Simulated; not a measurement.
# Where Cd_Sr puts its levels in the gap of SrO (Fm-3m)

Wanted: the transition levels of a substitutional impurity in SrO (Fm-3m), from a cell of 54 host atoms with 1 Sr taken out and 1 Cd put in.

Method: place-levels on r2SCAN runs: charge-transition levels and formation energies with image-charge correction and potential alignment at the atomic sites; PAW set soft_1.

## (1) Set-up

The cell holds 54 atoms: 26 Sr, 27 O and 1 Cd. Cell: a = 10.947 Å, b = 10.947 Å, c = 10.947 Å, α = 60.0°, β = 60.0°, γ = 60.0°. It derives from SrO (space group Fm-3m). Nearest the centre at fractional (0.500, 0.500, 0.500): Cd27 at 0.00 Å, O30 at 2.58 Å, O36 at 2.58 Å, O52 at 2.58 Å, O48 at 2.58 Å, O46 at 2.58 Å, O34 at 2.58 Å, Sr11 at 3.65 Å.

As a file:

```xyz
54
Lattice="0.0000 7.7404 7.7404 7.7404 0.0000 7.7404 7.7404 7.7404 0.0000" Properties=species:S:1:pos:R:3 pbc="T T T"
Sr    2.5801    2.5801    2.5801
O     0.0000    0.0000    0.0000
Sr    5.1603    5.1603    2.5801
O     2.5801    2.5801    0.0000
Sr    7.7404    7.7404    2.5801
O     5.1603    5.1603    0.0000
Sr    5.1603    2.5801    5.1603
O     2.5801    0.0000    2.5801
Sr    7.7404    5.1603    5.1603
O     5.1603    2.5801    2.5801
Sr   10.3205    7.7404    5.1603
O     7.7404    5.1603    2.5801
Sr    7.7404    2.5801    7.7404
O     5.1603    0.0000    5.1603
Sr   10.3205    5.1603    7.7404
O     7.7404    2.5801    5.1603
Sr   12.9007    7.7404    7.7404
O    10.3205    5.1603    5.1603
Sr    2.5801    5.1603    5.1603
O     0.0000    2.5801    2.5801
Sr    5.1603    7.7404    5.1603
O     2.5801    5.1603    2.5801
Sr    7.7404   10.3205    5.1603
O     5.1603    7.7404    2.5801
Sr    5.1603    5.1603    7.7404
O     2.5801    2.5801    5.1603
Cd    7.7404    7.7404    7.7404
O     5.1603    5.1603    5.1603
Sr   10.3205   10.3205    7.7404
O     7.7404    7.7404    5.1603
Sr    7.7404    5.1603   10.3205
O     5.1603    2.5801    7.7404
Sr   10.3205    7.7404   10.3205
O     7.7404    5.1603    7.7404
Sr   12.9007   10.3205   10.3205
O    10.3205    7.7404    7.7404
Sr    2.5801    7.7404    7.7404
O     0.0000    5.1603    5.1603
Sr    5.1603   10.3205    7.7404
O     2.5801    7.7404    5.1603
Sr    7.7404   12.9007    7.7404
O     5.1603   10.3205    5.1603
Sr    5.1603    7.7404   10.3205
O     2.5801    5.1603    7.7404
Sr    7.7404   10.3205   10.3205
O     5.1603    7.7404    7.7404
Sr   10.3205   12.9007   10.3205
O     7.7404   10.3205    7.7404
Sr    7.7404    7.7404   12.9007
O     5.1603    5.1603   10.3205
Sr   10.3205   10.3205   12.9007
O     7.7404    7.7404   10.3205
Sr   12.9007   12.9007   12.9007
O    10.3205   10.3205   10.3205
```

Screening for the image-charge correction: ε∞ = 3.86, ε0 = 21.43, computed on the host (DFPT, PBEsol, on the r2SCAN cell), and a cell off the functional's own equilibrium shifts the ionic part.

The cell's shortest repeat is 10.9 Å.

## (2) What was run first

A transition level is the Fermi level at which two charge states cost the same, so each charge needs its own total energy, at its own relaxed structure.

Each atom starts 0.05 Å or so off its site in a random direction: a symmetric start keeps its symmetry, and would miss off-centre moves and Jahn–Teller distortions. Forces are taken at one point at (¼, ¼, ¼). The cell holds 1 electron more than the neutral one, with a uniform background that keeps it neutral on the whole. The electron count is odd, so at least one spin is unpaired; this run locks the moment at 1 μB.

The sampling was tested on the host first: at the k-points planned (1x1x1 shifted 0.25 0.25 0.25) its energy lies 0.003 eV an atom from the dense-mesh value, under the bound of 0.02 eV set for this test; that bounds the host's error, not the defect's.

One of the inputs; charge, spin and start change from state to state.

Input file qm1_M1.relax/input.yaml:

```yaml
crystal:
  lattice:
    - [0.0, 2.58013597, 2.58013597]
    - [2.58013597, 0.0, 2.58013597]
    - [2.58013597, 2.58013597, 0.0]
  atoms:
    - { symbol: Sr, position: [0.5, 0.5, 0.5] }
    - { symbol: O, position: [0.0, 0.0, 0.0] }
  supercell: [3, 3, 3]
  defects: [{ substitution: { at: 26, symbol: Cd } }]
total_charge: -1
basis:
  ecutwfc: 500
  xc_grid: 2
hamiltonian:
  xc: r2scan
  pseudopotentials: { kind: paw, paw: { folder: soft_1 } }
kpoints:
  mp_grid: { grid: [1, 1, 1], shift: [0.25, 0.25, 0.25] }
magnetization:
  spin_polarized: true
  initial_magnetization: 1
  spin_locking: { lock_magnetization: hard }
scf:
  occupations: { method: fixed }
  max_iter: 80
output:
  forces: true
  charged_corrections: { epsilon: 3.86, static_epsilon: 21.43 }
relax:
  f_tol: 0.02
  max_steps: 80
  random_displacement: { amplitude: 0.05, seed: 9373 }
checkpoint:
  write: "../qm1_M1.relax.run"
  compress: false
  write_wavefunctions: true
  write_every: 100000
```

Run with:

```bash
$ dft run input.yaml --threads 4 --pin off --max-ram 15073MiB --backend cpu --events-out ev --progress --plain --runs-dir out
```

The relaxed structure is kept and the sampling changed to a 2×2×2 shifted mesh.

The run of this state that the levels use, under r2SCAN:

Input file qm1_M1.point/input.yaml:

```yaml
crystal:
  checkpoint: "../qm1_M1.relax.run"
  host: checkpoint
total_charge: -1
basis:
  ecutwfc: 500
  xc_grid: 2
hamiltonian:
  xc: r2scan
  pseudopotentials: { kind: paw, paw: { folder: soft_1 } }
kpoints:
  mp_grid: { grid: [2, 2, 2], shift: [0.5, 0.5, 0.5] }
magnetization:
  spin_polarized: true
  initial_magnetization: 1
  spin_locking: { lock_magnetization: hard }
scf:
  occupations: { method: fermi_dirac, width: 0.01 }
  max_iter: 80
output:
  forces: true
  eigenvalues: true
  charged_corrections:
    epsilon: 3.86
    static_epsilon: 21.43
    defect_position: [0.5, 0.5, 0.5]
  eigenstates: { localisation: true }
  populations: true
  efg: {}
  band_densities: [{ bands: [v1, v1] }, { bands: [c1, c1] }]
  write_density: true
  write_potential: true
  volumetric_format: npy
  elf: true
checkpoint:
  read: "../qm1_M1.relax.run"
  write: "../qm1_M1.point.run"
  compress: false
  write_wavefunctions: false
  write_every: 100000
```

Relaxations under r2SCAN at one point at (¼, ¼, ¼); times on 4 threads of Arm Neoverse V1, shared host:

```tsv
charge	moment (μB)	occupations	outcome	steps	largest displacement against the far atoms (Å)	time
−1	1	fixed	converged	7	0.16	6.4 min
0	0	fixed	converged	4	0.05	2.1 min
+1	1	fixed	converged	7	0.05	10 min
```

Single points under r2SCAN at a 2×2×2 shifted mesh; times on 4 threads of Arm Neoverse V1, shared host:

```tsv
charge	moment (μB)	occupations	outcome	time
−1	1	fermi-dirac	converged	5.8 min
0	0	fermi-dirac	converged	2.2 min
+1	1	fermi-dirac	converged	6.6 min
```

Distances (Å) from Cd27 to the nearest atoms after relaxation with r2SCAN:

```tsv
charge	moment (μB)	1.	2.	3.	4.	5.	6.
−1	1	O 2.69	O 2.69	O 2.70	O 2.75	O 2.76	O 2.76
0	0	O 2.53	O 2.53	O 2.53	O 2.53	O 2.53	O 2.53
+1	1	O 2.52	O 2.52	O 2.53	O 2.53	O 2.53	O 2.54
```

## (3) Placing the levels, r2SCAN

A charged cell interacts with its images and the background, and its potential has another zero than the host's. place-levels removes the first by a point-charge model, screened by the static dielectric constant since the ions have relaxed around the charge, and the second by comparing potentials at atoms far from the defect.

The host is a run of the defect-free crystal in the same cutoffs, grids and k-points, so that basis and sampling errors cancel in part in the differences. Its band edges come from a run of the primitive cell that searches the zone for them. Chemical potentials are energies per atom of Sr (fcc) and Cd (hcp), run with the same functional and cutoff.

Input file levels.point.yaml:

```yaml
host:
  run: host.point.run
  levels_from: { run: edges.point.run }
states: [qm1_M1.point.run, q0.point.run, qp1_M1.point.run]
geometry_from:
  qm1_M1.point.run: qm1_M1.relax.run
  q0.point.run: q0.relax.run
  qp1_M1.point.run: qp1_M1.relax.run
chemical_potentials:
  Sr:
    energy: -3555.131429
    dataset: "<sha256 of the dataset>"
  Cd:
    energy: -8268.253598
    dataset: "<sha256 of the dataset>"
epsilon: 3.86
static_epsilon: 21.43
vertical:
  - { from: qm1_M1.point.run, to: qm1_M1.point_neutral.run }
  - { from: qp1_M1.point.run, to: qp1_M1.point_neutral.run }
```

Run with:

```bash
$ dft place-levels levels.point.yaml -- --threads 4 --pin off --max-ram 15073MiB
```

Numbers of over 12 decimals in the logs are rounded to 6 here.

What it wrote:

```text
[... repeated set-up lines and file paths are left out, and long positions are rounded to six places ...]
(+1/0) 0.000 eV above the valence edge (-0.131 eV without the band-filling correction), 3.799 eV under the conduction edge
(0/-1) 3.438 eV above the valence edge, 0.360 eV under the conduction edge
formation energy of charge +1: +3.727 eV with the Fermi level at the valence edge
formation energy of charge 0: +3.727 eV with the Fermi level at the valence edge
formation energy of charge -1: +7.165 eV with the Fermi level at the valence edge
vertical -1 to 0: no energy, since no alignment is typed
  the change from vertical[0].from (qm1_M1.point.run) to vertical[0].to (qm1_M1.point_neutral.run): by its potential at epsilon 3.86 it stands at 0.501 0.500 0.496, with an rms radius of about 2.3 Å (1.3 1.3 1.3 Å across the planes of the cell's vectors); [...]
vertical +1 to 0: no energy, since no alignment is typed
  the change from vertical[1].from (qp1_M1.point.run) to vertical[1].to (qp1_M1.point_neutral.run): by its potential at epsilon 3.86 it is spread over the cell along a vector, with an rms radius of about 7.4 Å (4.3 4.2 4.2 Å across the planes of the cell's [...]
  edges by r2scan of host.levels_from (edges.point.run), its mesh sampled to repeats of 32.84 Å (the valence edge +0.086 eV and the conduction edge -0.223 eV from those of the host's own run), gap 3.799 eV; the host is sampled to repeats of 21.89 Å
  the defect's cells are sampled to repeats of 21.89 Å, like sampling
  charge +1: -116147.7275 eV with its correction of +0.041 eV, at epsilon 21.43, aligned at sites: -0.0580 eV, mean over 21 atomic sites at or beyond 5.47 Å from the defect at [0.5000, 0.5000, 0.5000], with +0.000000 for the charge's moments and without [...]
  states[2] (qp1_M1.point.run): levels filled in part (TS 0.011 eV): its energy is of no whole electron's
  charge 0: +0.000 eV for its dipole among its images, +0.000 omitted
  charge -1: -116129.3882 eV with its correction of +0.096 eV, at epsilon 21.43, aligned at sites: +0.0040 eV, mean over 21 atomic sites at or beyond 5.47 Å from the defect at [0.5000, 0.5000, 0.5000], with +0.000000 for the charge's moments and without [...]
  of states[2] (qp1_M1.point.run): it parts from the run at its places by a charge that spreads by about 4.3 Å along one vector (1.5 Å or more is wide), by its potential at epsilon 3.86, taken for that of held ions (one typed too small widens it), where the [...]
  of states[1] (q0.point.run): its alignment with the host at atomic sites is doubtful: the cell is too small to show whether the defect's potential has decayed: take a larger one
  of states[0] (qm1_M1.point.run): its alignment with the host at atomic sites is doubtful: the cell is too small to show whether the defect's potential has decayed: take a larger one; stability_check_not_made
  of vertical[0].from (qm1_M1.point.run): stability_check_not_made
  vertical[1].from (qp1_M1.point.run): levels filled in part (TS 0.011 eV): its energy is of no whole electron's
  of vertical[1].from (qp1_M1.point.run): stability_check_not_made; [...]
```

Run time: 0.39 s. Hardware: 4 threads of Arm Neoverse V1, shared host.

Levels between the charges placed, in eV above the valence top:

```tsv
	gap (eV)	(+1/0)	(0/−1)
r2SCAN	3.80	0.00	3.44
```

Corrections by state:

```tsv
charge	moment (μB)	image terms and alignment (eV)	band filling (eV)	ε used	over the lowest of its charge, as the program ranks them, band filling apart (eV)
+1	1.0	0.041	-0.131	21.43	0.000
0	0.0	0.000	-	-	0.000
−1	1.0	0.096	-	21.43	0.000
```

The charged structures listed were also run neutral, and place-levels reads from each pair, by the potential or the spins, how wide the charge is by which they differ; that can be the carrier of either run.

```tsv
charge	rms radius (Å)	spread where it is widest against the cell (Å)	wide from (Å)	reading
+1	7.4	4.32	1.55	wide
−1	2.3	1.34	1.55	narrow
```

The neutral runs of these pairs need not share the spin of the lowest neutral state, and very wide values only mean spread over the cell.

From the program's caveats on the states, each cut to its opening words:

- charge +1 (1 μB): it parts from the run at its places by a charge that spreads by about 4.3 Å along one vector (1.5 Å or more is wide), by its potential at epsilon 3.86, taken [...]
- charge +1 (1 μB): a band-filling correction moves a carrier to the host's band edge, which changes its energy by -0.131 eV
- charge +1 (1 μB), 0, −1 (1 μB): its alignment with the host at atomic sites is doubtful: the cell is too small to show whether the defect's potential has decayed: take a larger one
- charge +1 (1 μB), −1 (1 μB): flagged: stability check not made

The host's formation energy from the elements is -2.976 eV per atom; it sets how far the chemical potentials can move.

Limit set by the element alone; other compounds of these elements are not counted. Chemical potentials from the elements' reference states: O 0.00 eV, Sr -5.95 eV, Cd 0.00 eV. Formation energies (O-rich), with the Fermi level at the valence top and at the conduction bottom (gap 3.80 eV):

```tsv
charge	at valence top (eV)	at conduction bottom (eV)	correction included (eV)
+1	-2.22	1.57	-0.09
0	-2.22	-2.22	0.00
−1	1.21	-2.58	0.10
```

(Fermi level (eV), lowest formation energy (eV)): (0.00, -2.22), (0.35, -2.22), (0.69, -2.22), (1.04, -2.22), (1.38, -2.22), (1.73, -2.22), (2.07, -2.22), (2.42, -2.22), (2.76, -2.22), (3.11, -2.22), (3.45, -2.24), (3.80, -2.58)

Limit set by the element alone; other compounds of these elements are not counted. Chemical potentials from the elements' reference states: Sr 0.00 eV, O -5.95 eV, Cd 0.00 eV. Formation energy by charge state (Sr-rich; gap 3.80 eV):

```tsv
charge	at valence top (eV)	at conduction bottom (eV)	correction included (eV)
+1	3.73	7.53	-0.09
0	3.73	3.73	0.00
−1	7.17	3.37	0.10
```

Fermi level (eV), lowest formation energy (eV) and a bar from the least value:
```
     0.00       3.73 ##############################
     0.35       3.73 ##############################
     0.69       3.73 ##############################
     1.04       3.73 ##############################
     1.38       3.73 ##############################
     1.73       3.73 ##############################
     2.07       3.73 ##############################
     2.42       3.73 ##############################
     2.76       3.73 ##############################
     3.11       3.73 ##############################
     3.45       3.71 #############################
     3.80       3.37
```

## (4) Effect of the sampling

The relaxations' own energies give the levels at their sampling, for comparison.

Input file levels.relax_mesh.yaml:

```yaml
host:
  run: host.relax.run
  levels_from: { run: edges.relax.run }
states: [qm1_M1.relax.run, q0.relax.run, qp1_M1.relax.run]
chemical_potentials:
  Sr:
    energy: -3555.131429
    dataset: "<sha256 of the dataset>"
  Cd:
    energy: -8268.253598
    dataset: "<sha256 of the dataset>"
```

Run with:

```bash
$ dft place-levels levels.relax_mesh.yaml -- --threads 4 --pin off --max-ram 15073MiB
```

What it wrote:

```text
(+1/0) 0.009 eV beneath the valence edge (-0.086 eV without the band-filling correction), in the valence band
(0/-1) 3.396 eV above the valence edge, 0.403 eV under the conduction edge
formation energy of charge +1: +3.739 eV with the Fermi level at the valence edge
formation energy of charge 0: +3.730 eV with the Fermi level at the valence edge
formation energy of charge -1: +7.126 eV with the Fermi level at the valence edge
  edges by r2scan of host.levels_from (edges.relax.run), its mesh sampled to repeats of 32.84 Å (the valence edge +0.075 eV and the conduction edge -0.477 eV from those of the host's own run), gap 3.799 eV; the host is sampled to repeats of 10.95 Å
[... the lines on each state left out ...]
```

Elapsed: 0.14 s, on 4 threads.

Levels between neighbouring charges, in eV above the valence top:

```tsv
	gap (eV)	(+1/0)	(0/−1)
one point at (¼, ¼, ¼)	3.80	-0.01	3.40
a 2×2×2 shifted mesh	3.80	0.00	3.44
```

Going from one point at (¼, ¼, ¼) to a 2×2×2 shifted mesh moves the levels that carry no band-filling term by up to 0.04 eV and formation energies against the elements by up to 0.04 eV; band-filling terms, which differ between samplings, are in these energies.

## (5) What came out

```yaml
gap_of_the_host: 3.80 eV (r2SCAN)
level_plus_1_over_0: 0.00 eV above the valence top (-0.13 eV above the valence top without the band-filling term)
level_0_minus_1: 3.44 eV above the valence top
lowest_of_the_charges_placed_just_above_the_valence_top_0p02_ev: 0
lowest_of_the_charges_placed_just_below_the_conduction_bottom_0p02_ev: −1
lowest_formation_energy_at_mid_gap_of_the_charges_run_o_rich: -2.22 eV
lowest_formation_energy_at_mid_gap_of_the_charges_run_sr_rich: 3.73 eV
```

**Reading.** Of the charges placed (−1, 0 and +1), the lowest changes at 3.44 eV (0/−1) above the valence top, in a gap of 3.80 eV. Charges below −1 were not placed, so these runs say nothing of levels that involve them. States placed: +1 at 1 μB; 0 at 0 μB; −1 at 1 μB. Other spin states or structures, where not listed, weren't placed. The program finds carriers beyond a band edge of the host and adds a band-filling term at charge +1 (-0.13 eV); steps to such a charge show no bound level, and a defect level inside a band would be read the same way. Cd is taken at its element; compounds, which aren't counted here, bound the chemical potentials and would shift these formation energies. The lowest formation energy (O-rich) is negative across the gap, so the defect would form by itself: these chemical potentials lie beyond what competing compounds allow, or the host is unstable against it. Going from one point at (¼, ¼, ¼) to a 2×2×2 shifted mesh moves the levels that carry no band-filling term by up to 0.04 eV and formation energies against the elements by up to 0.04 eV; band-filling terms, which differ between samplings, are in these energies. The program doubts the alignment of potentials for at least one state, a sign that the cell is small. What this leaves open: r2SCAN makes the gap too small and tends to spread out bound carriers; where a gas molecule sets a chemical potential or the host's formation energy, its binding is uncorrected; spin–orbit coupling, which can matter with heavy atoms, is left out.

[Logs are printed without paths, hosts, clocks, repeated set-up lines and the standing remarks that a program may print on its own settings, such as how far it seeks lower states.]

[Hosts, paths, dates, database ids (printed as entryN), source tags and the programs' standing remarks are cut or masked in the printed files.]

[Where a table of states has a column of steps, it counts the stored structures, which are thinned; the runs took as many ionic steps or more.]

[A defect's name tells the site on which it was built; relaxed atoms can leave that site.]

[For some hosts the program warned that the k-mesh of the response run may be too coarse for force constants and the static dielectric constant; such warnings are not shown here.]
